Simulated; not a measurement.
# Lattice dynamics of WS2 (P6_3/mmc)

Task: relax WS2 (P6_3/mmc), then find its harmonic phonons.

Calculated with an electronic-structure code; DFT PBEsol, scalar-relativistic, plane waves, PAW.

The database entry behind the starting cell differs from later determinations by our own check (an axis about 1.4 % long against later determinations), so it need not match the best structure at ambient conditions.

## (1) The starting structure

It takes space group P6_3/mmc (No. 194, hexagonal). Conventional cell: a = 3.180 Å, b = 3.180 Å, c = 12.500 Å, α = 90.00°, β = 90.00°, γ = 120.00°. Nearest to W lie 6 S at 2.45 Å. S has 3 W at 2.45 Å nearest. Farther neighbours and most contacts between anions are not listed.

## (2) Coarse relaxation

A rough relaxation comes first, because large forces or stress need no tight tolerances yet.

input.yaml reads:

```yaml
crystal:
  lattice:
    - [3.18, 0.0, 0.0]
    - [-1.59, 2.753960784, 0.0]
    - [0.0, 0.0, 12.5]
  atoms:
    - { symbol: W, position: [0.3333333333, 0.6666666667, 0.25] }
    - { symbol: W, position: [0.6666666667, 0.3333333333, 0.75] }
    - { symbol: S, position: [0.3333333333, 0.6666666667, 0.62] }
    - { symbol: S, position: [0.6666666667, 0.3333333333, 0.12] }
    - { symbol: S, position: [0.3333333333, 0.6666666667, 0.88] }
    - { symbol: S, position: [0.6666666667, 0.3333333333, 0.38] }
kpoints:
  mp_grid: { grid: [9, 9, 2] }
hamiltonian:
  xc: pbesol
scf:
  occupations: { method: gaussian, width: 0.1 }
output:
  forces: true
  stress: true
  eigenvalues: true
relax:
  adjacent_minimum: "off"
  f_tol: 0.05
  max_steps: 80
  cell: { stress_tol: 0.5 }
```

On the command line:

```console
dft run input.yaml --threads 4 --pin off --max-ram 14336MiB --backend cpu --events-out ev --progress --plain --runs-dir out
```

Numbers of over 12 decimals in the logs are rounded to 6 here.

What it wrote:

```text
The last accepted step is kept in <dir> (removed where the run ends without a failure and the disk answers)
Engine: dft, x86_64-unknown-linux-gnu
Pseudopotentials: kind: paw
Pseudopotential: W, paw, valence charge 14, recommended cutoff 420 eV (normal), W.paw
Pseudopotential: S, paw, valence charge 6, recommended cutoff 420 eV (normal), S.paw
Functional definition: PBEsol
  exchange = pbesol_x
[...]
cell:  # Å, volume = 107.7179 Å³
    - [3.142322, 0, 0]
    - [-1.571161, 2.721330, 0]
    - [0, 0, 12.596679]
  atoms:
    - { symbol: W, position: [0.333333, 0.666667, 0.250000] }
    - { symbol: W, position: [0.666667, 0.333333, 0.750000] }
    - { symbol: S, position: [0.333333, 0.666667, 0.625283] }
    - { symbol: S, position: [0.666667, 0.333333, 0.125283] }
    - { symbol: S, position: [0.333333, 0.666667, 0.874717] }
    - { symbol: S, position: [0.666667, 0.333333, 0.374717] }
[key lines of the parts left out:]
SCF converged after 5 iterations
Free energy (F): -24058.158511 eV
Fermi energy:    11.880383 eV
P = ⅓ Tr σ = 0.0730 GPa (0.730 kbar)
```

Run time: 4.3 s. Hardware: 4 threads of Intel Xeon Platinum 8559C (Emerald Rapids), shared host; peak memory 0.53 GiB.

Step by step:

| step | energy less that of the first step (eV) | largest force component (eV/Å) | pressure (GPa) | volume (Å³) |
| --- | --- | --- | --- | --- |
| 1 | 0.0000 | 1.3017 | -8.65 | 109.47 |
| 2 | -0.1236 | 0.9840 | 4.97 | 109.24 |
| 3 | -0.2061 | 0.1415 | 0.10 | 106.71 |
| 4 | -0.2108 | 0.0473 | 0.07 | 107.72 |
| 5* | -0.2106 | 0.0473 | 0.07 | 107.72 |

Relaxation steps marked * repeat the geometry before them on a plane-wave basis chosen anew for their cell, so energy and pressure can jump there.

Forces are held to the 24 operations that the run works with; a distortion that breaks them can't arise in this run.

| conventional cell, symmetrised | before | after | change |
| --- | --- | --- | --- |
| a (Å) | 3.180 | 3.142 | -1.2 % |
| b (Å) | 3.180 | 3.142 | -1.2 % |
| c (Å) | 12.500 | 12.597 | +0.8 % |
| volume (Å³/atom) | 18.24 | 17.95 | -1.6 % |

The atoms that moved most (Å, as changes of fractional coordinates times the final cell):

| atom | dx | dy | dz | length |
| --- | --- | --- | --- | --- |
| S3 | 0.000 | 0.000 | 0.067 | 0.067 |
| S4 | 0.000 | 0.000 | 0.067 | 0.067 |
| S6 | 0.000 | 0.000 | -0.067 | 0.067 |
| S5 | 0.000 | 0.000 | -0.067 | 0.067 |

Final coordinates:

```xyz
6
Lattice="3.1423 0.0000 0.0000 -1.5712 2.7213 0.0000 0.0000 0.0000 12.5967" Properties=species:S:1:pos:R:3 pbc="T T T"
W     0.0000    1.8142    3.1492
W     1.5712    0.9071    9.4475
S     0.0000    1.8142    7.8765
S     1.5712    0.9071    1.5782
S     0.0000    1.8142   11.0185
S     1.5712    0.9071    4.7202
```

Numbers from this step:

- pressure: 0.07299 GPa
- gap on the k-mesh: 1.164 eV
- volume per atom: 17.95 Å³
- direct gap on mesh: 1.880 eV

In this step the volume went from 18.24 to 17.95 Å³/atom.

## (3) Bringing the structure to rest

The cell and atoms are relaxed, since residual forces and stress would shift the frequencies.

input.yaml reads:

```yaml
crystal:
  lattice:
    - [3.1423217151, 0.0, 0.0]
    - [-1.5711608576, 2.7213304321, 0.0]
    - [0.0, 0.0, 12.5966791429]
  atoms:
    - { symbol: W, position: [0.3333333333, 0.6666666667, 0.25] }
    - { symbol: W, position: [0.6666666667, 0.3333333333, 0.75] }
    - { symbol: S, position: [0.3333333333, 0.6666666667, 0.6252831241] }
    - { symbol: S, position: [0.6666666667, 0.3333333333, 0.1252831241] }
    - { symbol: S, position: [0.3333333333, 0.6666666667, 0.8747168759] }
    - { symbol: S, position: [0.6666666667, 0.3333333333, 0.3747168759] }
kpoints:
  mp_grid: { grid: [9, 9, 2] }
hamiltonian:
  xc: pbesol
scf:
  occupations: { method: gaussian, width: 0.02 }
output:
  forces: true
  stress: true
  eigenvalues: true
relax:
  adjacent_minimum: "off"
  f_tol: 0.005
  max_steps: 80
  cell: { stress_tol: 0.05 }
```

What it wrote:

```text
[...]
Crystal: 6 atoms, lattice volume = 107.718 Å³
Basis set: ecut = 420 eV, 2071 PW (Γ), exchange–correlation on 48×48×180 points (8 copies of the dense FFT grid, shifted against one another)
Bands: 32, of which v1, the nominal top of the filled ones, is band 26 counted from 1 (25 counted from 0)
Symmetry: 24 space group operations
[...]
k-points: 24 of 162
[...]
- [-1.573034, 2.724575, -2.645174385256098e-19]
    - [2.1207512170181268e-18, 0.0, 12.696273]
  atoms:
    - { symbol: W, position: [0.333333, 0.666667, 0.250000] }
    - { symbol: W, position: [0.666667, 0.333333, 0.750000] }
    - { symbol: S, position: [0.333333, 0.666667, 0.626546] }
    - { symbol: S, position: [0.666667, 0.333333, 0.126546] }
    - { symbol: S, position: [0.333333, 0.666667, 0.873454] }
    - { symbol: S, position: [0.666667, 0.333333, 0.373454] }
[key lines of the parts left out:]
SCF converged after 5 iterations
Free energy (F): -24058.159535 eV
Fermi energy:    11.728011 eV
P = ⅓ Tr σ = 0.0263 GPa (0.263 kbar)
```

The job ended after 5.8 s (4 threads; peak memory 0.53 GiB).

The steps of the relaxation:

| step | energy less that of the first step (eV) | largest force component (eV/Å) | pressure (GPa) | volume (Å³) |
| --- | --- | --- | --- | --- |
| 1 | 0.0000 | 0.0473 | 0.07 | 107.72 |
| 2 | 0.0015 | 0.0714 | -0.19 | 109.21 |
| 3 | -0.0007 | 0.0002 | 0.07 | 108.24 |
| 4 | -0.0008 | 0.0006 | -0.01 | 108.65 |
| 5 | -0.0008 | 0.0042 | 0.03 | 108.83 |
| 6* | -0.0010 | 0.0042 | 0.03 | 108.83 |

Relaxation steps marked * repeat the geometry before them on a plane-wave basis chosen anew for their cell, so energy and pressure can jump there. Relaxation step 2 was tried and not accepted.

Forces are held to the 24 operations that the run works with; a distortion that breaks them can't arise in this run.

| conventional cell, symmetrised | before | after | change |
| --- | --- | --- | --- |
| a (Å) | 3.142 | 3.146 | +0.1 % |
| b (Å) | 3.142 | 3.146 | +0.1 % |
| c (Å) | 12.597 | 12.696 | +0.8 % |
| volume (Å³/atom) | 17.95 | 18.14 | +1.0 % |

The atoms that moved most (Å, as changes of fractional coordinates times the final cell):

| atom | dx | dy | dz | length |
| --- | --- | --- | --- | --- |
| S5 | 0.000 | 0.000 | -0.016 | 0.016 |
| S4 | 0.000 | 0.000 | 0.016 | 0.016 |
| S6 | 0.000 | 0.000 | -0.016 | 0.016 |
| S3 | 0.000 | 0.000 | 0.016 | 0.016 |

This step gave:

```yaml
pressure: 0.02627 GPa
gap_on_the_k_mesh: 1.204 eV
volume_per_atom: 18.14 Å³
direct_gap_on_mesh: 1.864 eV
```

In this step the volume went from 17.95 to 18.14 Å³/atom.

## (4) Tight relaxation

Phonons need a cell at rest on their own settings, so the relaxation is repeated with tight tolerances on forces and stress, using the mesh and the filling of the phonon run that follows.

input.yaml reads:

```yaml
crystal:
  lattice:
    - [3.1460682173, 0.0, 0.0]
    - [-1.5730341087, 2.7245749982, 0.0]
    - [0.0, 0.0, 12.6962726476]
  atoms:
    - { symbol: W, position: [0.3333333333, 0.6666666667, 0.25] }
    - { symbol: W, position: [0.6666666667, 0.3333333333, 0.75] }
    - { symbol: S, position: [0.3333333333, 0.6666666667, 0.6265456405] }
    - { symbol: S, position: [0.6666666667, 0.3333333333, 0.1265456405] }
    - { symbol: S, position: [0.3333333333, 0.6666666667, 0.8734543595] }
    - { symbol: S, position: [0.6666666667, 0.3333333333, 0.3734543595] }
kpoints:
  mp_grid: { grid: [9, 9, 2] }
hamiltonian:
  xc: pbesol
scf:
  occupations: { method: fixed }
output:
  forces: true
  stress: true
  eigenvalues: true
relax:
  adjacent_minimum: "off"
  f_tol: 0.001
  max_steps: 60
  cell: { stress_tol: 0.01 }
```

What it wrote:

```text
[...]
Crystal: 6 atoms, lattice volume = 108.829 Å³
Basis set: ecut = 420 eV, 2107 PW (Γ), exchange–correlation on 48×48×180 points (8 copies of the dense FFT grid, shifted against one another)
Bands: 32, of which v1, the nominal top of the filled ones, is band 26 counted from 1 (25 counted from 0)
Symmetry: 24 space group operations
[...]
k-points: 24 of 162
[...]
- [3.146144, 2.886822553006801e-11, 0.0]
    - [-1.573072, 2.724641, 0.0]
    - [0.0, 0.0, 12.698338]
  atoms:
    - { symbol: W, position: [0.333333, 0.666667, 0.250000] }
    - { symbol: W, position: [0.666667, 0.333333, 0.750000] }
    - { symbol: S, position: [0.333333, 0.666667, 0.626551] }
    - { symbol: S, position: [0.666667, 0.333333, 0.126551] }
    - { symbol: S, position: [0.333333, 0.666667, 0.873449] }
    - { symbol: S, position: [0.666667, 0.333333, 0.373449] }
[key lines of the parts left out:]
SCF converged after 6 iterations
Free energy (F): -24058.159536 eV
Fermi energy:    11.122031 eV
P = ⅓ Tr σ = -0.0029 GPa (-0.029 kbar)
```

Run time: 4 s. Hardware: 4 threads; peak memory 0.53 GiB.

Little changed from the start: no atom moved by 0.005 Å and no cell edge by 0.1 %.

This step gave:

| Item | Value |
| --- | --- |
| pressure | -0.002897 GPa |
| gap on the k-mesh | 1.205 eV |

The largest force component left is 0.15 meV/Å and the pressure is -0.003 GPa, within the tolerances set. The cell now holds 18.14 Å³/atom.

(Part 1 of 2 ends here.)

[Logs are printed without paths, hosts, clocks, repeated set-up lines and the standing remarks that a program may print on its own settings, such as how far it seeks lower states.]

[Hosts, paths, dates, database ids (printed as entryN), source tags and the programs' standing remarks are cut or masked in the printed files.]
